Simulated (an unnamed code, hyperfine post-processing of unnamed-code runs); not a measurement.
# Na5Gd4Si4O16F: isotropic lines and sites in a paramagnetic 29Si spectrum

Calculated values: DFT, PBEsol+U, plane-wave PAW, default files (PAW set soft_2), collinear spin, scalar-relativistic (unnamed code), contact and point-dipole shifts scaled to 298 K with Θ = 0 K (a pure Curie law); spin-only moments, above the ordering temperature.

```
Gd Si Na F O
1.0
    -5.90445    5.90445    2.73724
     5.90445   -5.90445    2.73724
     5.90445    5.90445   -2.73724
Gd Si Na F O
4 4 5 1 16
Cartesian
  1.3655 2.1613 -0.1279
  4.5390 3.7432 2.6094
  -3.7432 4.5390 2.8651
  9.6476 1.3655 0.1279
  2.9875 4.6730 0.0645
  2.9169 1.2314 2.8018
  -1.2314 2.9169 2.6727
  7.1359 2.9875 -0.0645
  0.0000 0.0000 2.7372
  1.0617 7.1679 -0.0781
  4.8428 -1.2635 2.6591
  1.2635 4.8428 2.8154
  4.6410 1.0617 0.0781
  0.0000 0.0000 0.0000
  3.4933 3.1313 0.3695
  2.4112 2.7731 3.1067
  3.1313 8.3157 -0.3695
  2.7731 -2.4112 2.3678
  3.4394 5.4879 1.4198
  2.4650 0.4165 4.1571
  -0.4165 2.4650 1.3174
  6.3210 3.4394 -1.4198
  3.7135 5.3176 -1.2573
  2.1909 0.5869 1.4799
  -0.5869 2.1909 3.9945
  6.4913 3.7135 1.2573
  1.3551 4.6064 -0.1125
  4.5494 1.2981 2.6248
  -1.2981 4.5494 2.8497
  7.2025 1.3551 0.1125
```

29Si MAS at 11.7 T (99.0 MHz), 30 kHz, 298 K; contact and dipolar shift alone, no orbital or quadrupolar part; lines under 1.5 % of the strongest are left out. Lines of the NMR spectrum (strongest = 100):

```
position (ppm)  intensity
       -2567.7        2.0
       -2264.8        5.2
       -1961.9         11
       -1659.0         20
       -1356.1         28
       -1053.2         28
        -750.3         24
        -447.4         17
        -144.5         34
         158.3         26
         461.2         25
         764.1         41
        1067.0         33
        1369.9         21
        1672.8         50
        1975.7         71
        2278.6        100
        2581.4         72
        2884.3         26
        3187.2        7.8
        3490.1        2.3
```

**Question.** Which lines are isotropic ones rather than spinning sidebands, and which Si atoms give them?

Sidebands are spaced by 303 ppm (the spinning rate over the resonance of 99.0 MHz). An isotropic line need not be the tallest: it is the area-weighted centre of its own family of sidebands, and the one that stays put when the rate is changed. Isotropic shifts: 1067 ppm for atom 5 and the 3 atoms equivalent to it (5 Gd through links of 92 to 100° (4), 116° (1), 142° (1) and 159° (1)), reduced anisotropy -3243 ppm.

Cost of the run (unnamed code, SCF and fields at the nuclei, PBEsol+U, spin-polarised, Na5Gd4Si4O16F, 30 atoms, k-mesh 5×5×5, cutoff 420 eV): 1.7 min of wall time on 4 threads of Intel Xeon 6975P-C (Granite Rapids), shared host.

[Logs are printed without paths, hosts, clocks, repeated set-up lines and the standing remarks that a program may print on its own settings, such as how far it seeks lower states.]

[Hosts, paths, dates, database ids (printed as entryN), source tags and the programs' standing remarks are cut or masked in the printed files.]
